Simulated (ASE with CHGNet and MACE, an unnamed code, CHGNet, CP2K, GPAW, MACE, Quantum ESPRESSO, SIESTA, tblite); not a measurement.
# Machine-learned potentials on I-4 (COD entry) Al2CdS4, size series (56 atoms): settings against a plane-wave reference

Wanted: machine-learned potentials inputs and outputs for I-4 (COD entry) Al2CdS4, size series (56 atoms), checked against a plane-wave reference.

Calculated with ASE with CHGNet and MACE; the method is named at each step.

## Step 1: The starting structure

The cell holds 56 atoms: 16 Al, 8 Cd and 32 S. Its edges and angles: a = 11.128 Å, b = 11.128 Å, c = 10.320 Å, α = 90.0°, β = 90.0°, γ = 90.0°. It derives from Al2CdS4 (I-4 (measured, COD)), repeated 2×2×1. I-4 (COD entry) Al2CdS4 (cell 5.564, 5.564, 10.32, 90, 90, 90), 2 x 2 x 1 conventional cells; every coordinate displaced by a Gaussian of 0.08 Å. Then every atom was moved at random, 0.03 Å r.m.s. a Cartesian component.

The yardstick, on the same geometry:

- method: Kohn-Sham DFT, PBE, PAW, plane waves (unnamed code); cutoff 420 eV, Γ point, fermi-dirac smearing of 0.05 eV; PAW set soft_2
- r.m.s. force component: 1.254 eV/Å
- longest force: 4.442 eV/Å
- pressure: 1.232 GPa
- gap (highest filled to lowest empty level): 2.17 eV
- SCF cycles: 7
- time: 4.5 s on 8 threads of Arm Neoverse V2, shared host
- CPU time: 32 s

## Step 2: CHGNet 0.3.0 potential

Method: machine-learned interatomic potential CHGNet 0.3.0, trained on PBE(+U) plane-wave data.

Input file run.py:

```python
import numpy as np
from ase.io import read
import mlip  # loads the published weights by name

atoms = read("structure.xyz")
atoms.calc = mlip.calc("chgnet-0.3.0")
energy = atoms.get_potential_energy()
forces = atoms.get_forces()
print(f"energy {energy:.6f} eV")
print("forces (eV/A)")
for i, (a, f) in enumerate(zip(atoms, forces)):
    print(f"{i:4d} {a.symbol:2s} {f[0]:10.5f} {f[1]:10.5f} {f[2]:10.5f}")
stress = -atoms.get_stress(voigt=False) * 160.21766
print("stress (GPa, compression positive)")
for row in stress:
    print(" ".join(f"{x:10.4f}" for x in row))
```

Input file structure.xyz:

```xyz
56
Lattice="11.12800 0.00000 0.00000 0.00000 11.12800 0.00000 0.00000 0.00000 10.32000" Properties=species:S:1:pos:R:3 pbc="T T T"
Al 0.09704 2.78990 2.60931
Al 2.74472 0.00445 7.71926
Al 0.12908 0.07767 10.23610
Al 2.75106 2.84365 5.03998
Cd 2.79279 2.81928 10.26396
Cd 11.12121 11.06702 5.18745
S 1.55247 1.29775 1.29960
S 4.24533 4.30954 1.25894
S 1.37642 4.28383 8.93093
S 4.04603 1.40591 8.97572
S 4.03546 4.11291 6.38261
S 1.27961 1.49594 6.29345
S 4.17556 1.43829 3.83563
S 1.44775 4.13294 3.73336
Al 0.01758 8.37304 2.59496
Al 2.68196 5.43024 7.78737
Al 0.06298 5.57691 0.12745
Al 2.90808 8.54953 5.13957
Cd 2.85978 8.35713 0.11703
Cd 11.10997 5.48176 5.22223
S 1.43996 6.85819 1.31446
S 4.10979 9.77862 1.48835
S 1.41570 9.66489 8.86116
S 4.12849 7.00585 8.95023
S 4.16098 9.79053 6.65207
S 1.36385 6.92607 6.57436
S 4.07674 6.92418 3.84585
S 1.40914 9.67502 3.68713
Al 5.53896 2.71768 2.56473
Al 8.61051 10.90399 7.81389
Al 5.60540 0.09937 10.31257
Al 8.49589 2.71390 5.04080
Cd 8.38183 2.77933 0.00031
Cd 5.45328 0.08435 5.05525
S 7.03512 1.50540 1.33242
S 9.72242 4.24722 1.37225
S 6.94131 4.07863 9.05487
S 9.71141 1.33391 8.96983
S 9.64408 4.13617 6.48643
S 6.91294 1.53544 6.44030
S 9.54415 1.39345 3.89281
S 7.09966 4.22608 3.60674
Al 5.57257 8.27400 2.44501
Al 8.38384 5.59994 7.62679
Al 5.53907 5.61975 0.02291
Al 8.39318 8.41266 5.08229
Cd 8.32308 8.46351 0.03406
Cd 5.48978 5.56378 5.24968
S 6.78875 6.85396 1.33293
S 9.78329 9.79876 1.38247
S 6.86141 9.78441 8.93908
S 9.86575 6.97670 8.99966
S 9.80099 9.51155 6.42048
S 6.95200 7.07407 6.40480
S 9.62694 6.88100 3.71272
S 7.02600 9.70417 3.83264
```

Started as:

```sh
$ OMP_NUM_THREADS=1 python run.py > output.txt
```

The program printed:

```text
CHGNet v0.3.0 initialized with 412,525 parameters
CHGNet will run on cpu
energy -262.076294 eV
forces (eV/A)
   0 Al   -1.01687   -0.78954   -0.68877
   1 Al   -0.83731    0.57809   -0.12354
   2 Al   -0.14776   -0.59217    0.12034
   3 Al   -0.12010   -0.58230    0.19872
   4 Cd   -0.56305    1.38479    0.91348
   5 Cd   -0.38312   -0.53432   -1.17006
   6 S    -1.88677   -0.51655    0.95753
   7 S     0.57015   -0.40164    1.02229
   8 S    -2.20921   -0.47605    1.07065
   9 S     2.04985   -2.24853   -1.22385
  10 S    -1.18576   -0.77706    1.19622
  11 S     2.27697    1.08162    1.55218
  12 S    -2.51050    2.52257   -2.07023
  13 S     0.52868   -0.13377   -0.22379
  14 Al   -0.59544   -1.19023   -0.57200
  15 Al    1.69203    2.12294   -1.37821
  16 Al   -0.64825   -0.07515   -0.64823
  17 Al   -0.57088   -1.15633    0.21678
  18 Cd   -0.60490    0.17774   -0.65472
  19 Cd    0.19291    0.63937   -0.70746
  20 S    -1.31311   -0.18569    1.19671
  21 S     2.02876    1.38526    0.33304
  22 S    -0.81648    1.40944    0.19574
  23 S     0.92713   -2.09489   -0.70008
[...]
48 S     0.63121    0.06560    0.04125
  49 S     1.42445    0.87726    0.11704
  50 S    -0.35977    0.92974   -0.24225
  51 S    -0.17802   -1.23153   -0.11043
  52 S    -0.75588   -0.41395    1.05260
  53 S     1.58255    0.40601    0.81190
  54 S     0.13093    1.49445   -0.00244
  55 S    -0.17575   -1.01088   -0.81380
stress (GPa, compression positive)
    1.0128     0.5829    -0.1619
    0.5829     1.2266     0.6674
   -0.1619     0.6674     1.6935
```

Hardware: 1 thread of Arm Neoverse V2, shared host.

Banners, paths, timers and routine set-up lines are dropped from the logs unmarked, and long logs keep their key lines alone; longer cuts are marked.

Against the reference:

```yaml
r_m_s_force_component: 1.153 eV/Å
r_m_s_difference_of_force_components: 186.6 meV/Å
longest_difference_of_force_vectors: 503.4 meV/Å
force_difference_over_r_m_s_force: 14.89 %
slope_of_forces_against_the_reference_s: 0.9121
correlation_of_force_components: 0.9914
pressure: 1.311 GPa
pressure_difference: 0.0793 GPa
```

Length of the force difference by element (eV/Å):

```csv
element,atoms,mean,most
Al,16,0.29,0.47
Cd,8,0.26,0.50
S,32,0.32,0.50
```

Local excerpt of 9 atoms (numbers count through the whole input) about S13, which bears the longest force; x, y, z are measured from there.

| atom | x | y | z | distance (Å) | bonds | Fx | Fy | Fz (eV/Å) |
| --- | --- | --- | --- | --- | --- | --- | --- | --- |
| S13 | 0.00 | 0.00 | 0.00 | 0.00 | 3 | -2.51 | 2.52 | -2.07 |
| Cd34 | 1.28 | -1.35 | 1.22 | 2.23 | 4 | 2.09 | -1.77 | 1.89 |
| Al29 | 1.36 | 1.28 | -1.27 | 2.26 | 4 | 0.66 | 1.38 | -0.20 |
| Al4 | -1.42 | 1.41 | 1.20 | 2.34 | 4 | -0.12 | -0.58 | 0.20 |
| S22 | -0.07 | -2.79 | -2.35 | 3.64 | 3 | 2.03 | 1.39 | 0.33 |
| S7 | -2.62 | -0.14 | -2.54 | 3.65 | 3 | -1.89 | -0.52 | 0.96 |
| S11 | -0.14 | 2.67 | 2.55 | 3.70 | 3 | -1.19 | -0.78 | 1.20 |
| S40 | 2.74 | 0.10 | 2.60 | 3.78 | 3 | 2.25 | -0.39 | 0.52 |
| S12 | -2.90 | 0.06 | 2.46 | 3.80 | 3 | 2.28 | 1.08 | 1.55 |

Atoms are counted from 1 here, from 0 in the log.

Forces lie 15 % from the reference's.

## Step 3: MACE MPA-0 medium potential

Method: machine-learned interatomic potential MACE MPA-0 medium, trained on PBE(+U) plane-wave data.

Changes to run.py since step 2:

```diff
@@ -5,3 +5,3 @@
 atoms = read("structure.xyz")
-atoms.calc = mlip.calc("chgnet-0.3.0")
+atoms.calc = mlip.calc("mace-mpa-0-medium")
 energy = atoms.get_potential_energy()
```

structure.xyz is that of step 2.

The program printed:

```text
energy -243.915440 eV
forces (eV/A)
   0 Al   -1.14359   -0.65819   -0.71234
   1 Al   -0.80107    0.62230    0.03553
   2 Al   -0.18085   -0.90664    0.13772
   3 Al   -0.06787   -0.62690    0.34482
   4 Cd   -0.36015    1.50037    0.67776
   5 Cd   -0.40925   -0.39630   -1.11449
   6 S    -2.36968   -0.52382    1.24412
   7 S     0.48456   -0.55085    1.27618
   8 S    -2.37641   -0.61887    1.10126
   9 S     2.20454   -2.33404   -1.29426
  10 S    -1.32633   -0.99789    1.46865
  11 S     2.64166    1.01855    1.73891
  12 S    -2.42924    2.48779   -2.12343
  13 S     0.57602   -0.40657   -0.53118
  14 Al   -0.79379   -1.54321   -0.57179
  15 Al    1.67240    2.49205   -1.56096
  16 Al   -0.79362    0.09783   -0.89208
  17 Al   -0.57037   -1.60360    0.15396
  18 Cd   -0.57134    0.03467   -0.64427
  19 Cd    0.20699    0.79181   -0.60563
  20 S    -1.59478   -0.19799    1.46327
  21 S     2.44281    1.61215    0.36655
  22 S    -1.12485    1.84237    0.08482
  23 S     1.17435   -2.47216   -0.90997
[...]
48 S     0.73103    0.11918    0.15169
  49 S     1.86693    1.13828    0.32839
  50 S    -0.38270    1.18500   -0.50837
  51 S    -0.23674   -1.45336   -0.32271
  52 S    -0.87346   -0.31441    1.49028
  53 S     1.96041    0.40538    1.12835
  54 S     0.10891    1.89011   -0.17512
  55 S    -0.21653   -1.03320   -1.06125
stress (GPa, compression positive)
    0.6749     0.6753    -0.1730
    0.6753     0.8739     0.6118
   -0.1730     0.6118     1.8106
```

Hardware: 1 thread.

Numbers from this run, and their distance from the reference:

```yaml
r_m_s_force_component: 1.298 eV/Å
r_m_s_difference_of_force_components: 63.11 meV/Å
longest_difference_of_force_vectors: 237.5 meV/Å
force_difference_over_r_m_s_force: 5.034 %
slope_of_forces_against_the_reference_s: 1.035
correlation_of_force_components: 0.9994
pressure: 1.12 GPa
pressure_difference: -0.1119 GPa
```

Against the first run (15 %), the force difference from the reference is 5.0 %.

## Step 4: MACE MP-0b3 medium potential

Method: machine-learned interatomic potential MACE MP-0b3 medium, trained on PBE(+U) plane-wave data.

Changes to run.py since step 3:

```diff
@@ -5,3 +5,3 @@
 atoms = read("structure.xyz")
-atoms.calc = mlip.calc("mace-mpa-0-medium")
+atoms.calc = mlip.calc("mace-mp-0b3-medium")
 energy = atoms.get_potential_energy()
```

structure.xyz is that of step 3.

The program printed:

```text
energy -244.117150 eV
forces (eV/A)
   0 Al   -1.16100   -0.65854   -0.72031
   1 Al   -0.69355    0.66570    0.05018
   2 Al   -0.18735   -0.92669    0.18279
   3 Al   -0.06695   -0.65984    0.36607
   4 Cd   -0.37523    1.36699    0.66196
   5 Cd   -0.35785   -0.37786   -1.07557
   6 S    -2.29330   -0.48277    1.23367
   7 S     0.45249   -0.52161    1.31838
   8 S    -2.32631   -0.59918    1.04936
   9 S     2.10843   -2.31526   -1.31028
  10 S    -1.34361   -0.94717    1.46837
  11 S     2.54927    0.98587    1.70728
  12 S    -2.42937    2.43539   -2.09395
  13 S     0.58040   -0.34431   -0.49765
  14 Al   -0.72838   -1.45776   -0.58725
  15 Al    1.65615    2.36421   -1.46810
  16 Al   -0.74196    0.05823   -0.83284
  17 Al   -0.59618   -1.55187    0.15302
  18 Cd   -0.54268    0.09164   -0.63817
  19 Cd    0.24639    0.79414   -0.61505
  20 S    -1.57237   -0.18565    1.52819
  21 S     2.32000    1.50473    0.39187
  22 S    -1.11201    1.78302    0.05885
  23 S     1.21448   -2.35996   -0.92015
[...]
48 S     0.77151    0.11170    0.20572
  49 S     1.82420    1.12060    0.29101
  50 S    -0.32033    1.09818   -0.48459
  51 S    -0.23753   -1.39638   -0.40557
  52 S    -0.87941   -0.36098    1.47159
  53 S     1.87207    0.46921    1.13045
  54 S     0.07332    1.76193   -0.18667
  55 S    -0.22563   -1.11653   -1.09361
stress (GPa, compression positive)
    0.3495     0.6450    -0.0849
    0.6450     0.5633     0.6401
   -0.0849     0.6401     1.4614
```

Hardware: 1 thread.

Compared with the plane-wave run:

* r.m.s. force component: 1.271 eV/Å
* r.m.s. difference of force components: 57.1 meV/Å
* longest difference of force vectors: 231.6 meV/Å
* force difference over r.m.s. force: 4.554 %
* slope of forces against the reference's: 1.013
* correlation of force components: 0.9991
* pressure: 0.7914 GPa
* pressure difference: -0.4403 GPa

Against the first run (15 %), the force difference from the reference is 4.6 %.

## Step 5: The ladder

Differences are against the plane-wave reference, forces as r.m.s. over components; share is that over the reference's r.m.s. force, slope the least-squares factor from reference forces to these. Total energies of different programs have different zeros and aren't compared.

| run | Δ force, r.m.s. (meV/Å) | share (%) | slope | Δ pressure (GPa) | cores | CPU time | memory (GiB) |
| --- | --- | --- | --- | --- | --- | --- | --- |
| reference | - | - | - | - | 8 | 32 s | 1.4 |
| CHGNet 0.3.0 potential | 187 | 14.9 | 0.912 | 0.0793 | 1 | - | - |
| MACE MPA-0 medium potential | 63.1 | 5.03 | 1.035 | -0.112 | 1 | - | - |
| MACE MP-0b3 medium potential | 57.1 | 4.55 | 1.013 | -0.440 | 1 | - | - |

CPU time is summed over cores on a shared host, where runs went side by side, so it is rough. Memory under MPI is the largest rank's times the ranks.

## Step 6: Results

| Quantity | Value |
| --- | --- |
| nearest in forces | MACE MP-0b3 medium potential, 4.6 % |

What this shows: Machine-learned potentials differ by 4.6 % (MACE MP-0b3 medium potential) to 15 % (CHGNet 0.3.0 potential); they were trained on other programs' data. Machine-learned potentials mimic data converged in k, so the reference's own k-point error enters their differences. The electronic-structure runs sample only Γ, in a cell whose shortest periodic width is 10 Å.

[Also dropped from logs without a mark: logging warnings of Python, and SIESTA's first energy breakdown and zero terms.]

[Logs are printed without paths, hosts, clocks, repeated set-up lines and the standing remarks that a program may print on its own settings, such as how far it seeks lower states.]

[Hosts, paths, dates, database ids (printed as entryN), source tags and the programs' standing remarks are cut or masked in the printed files.]

[This study's Quantum ESPRESSO runs used version 7.5.]
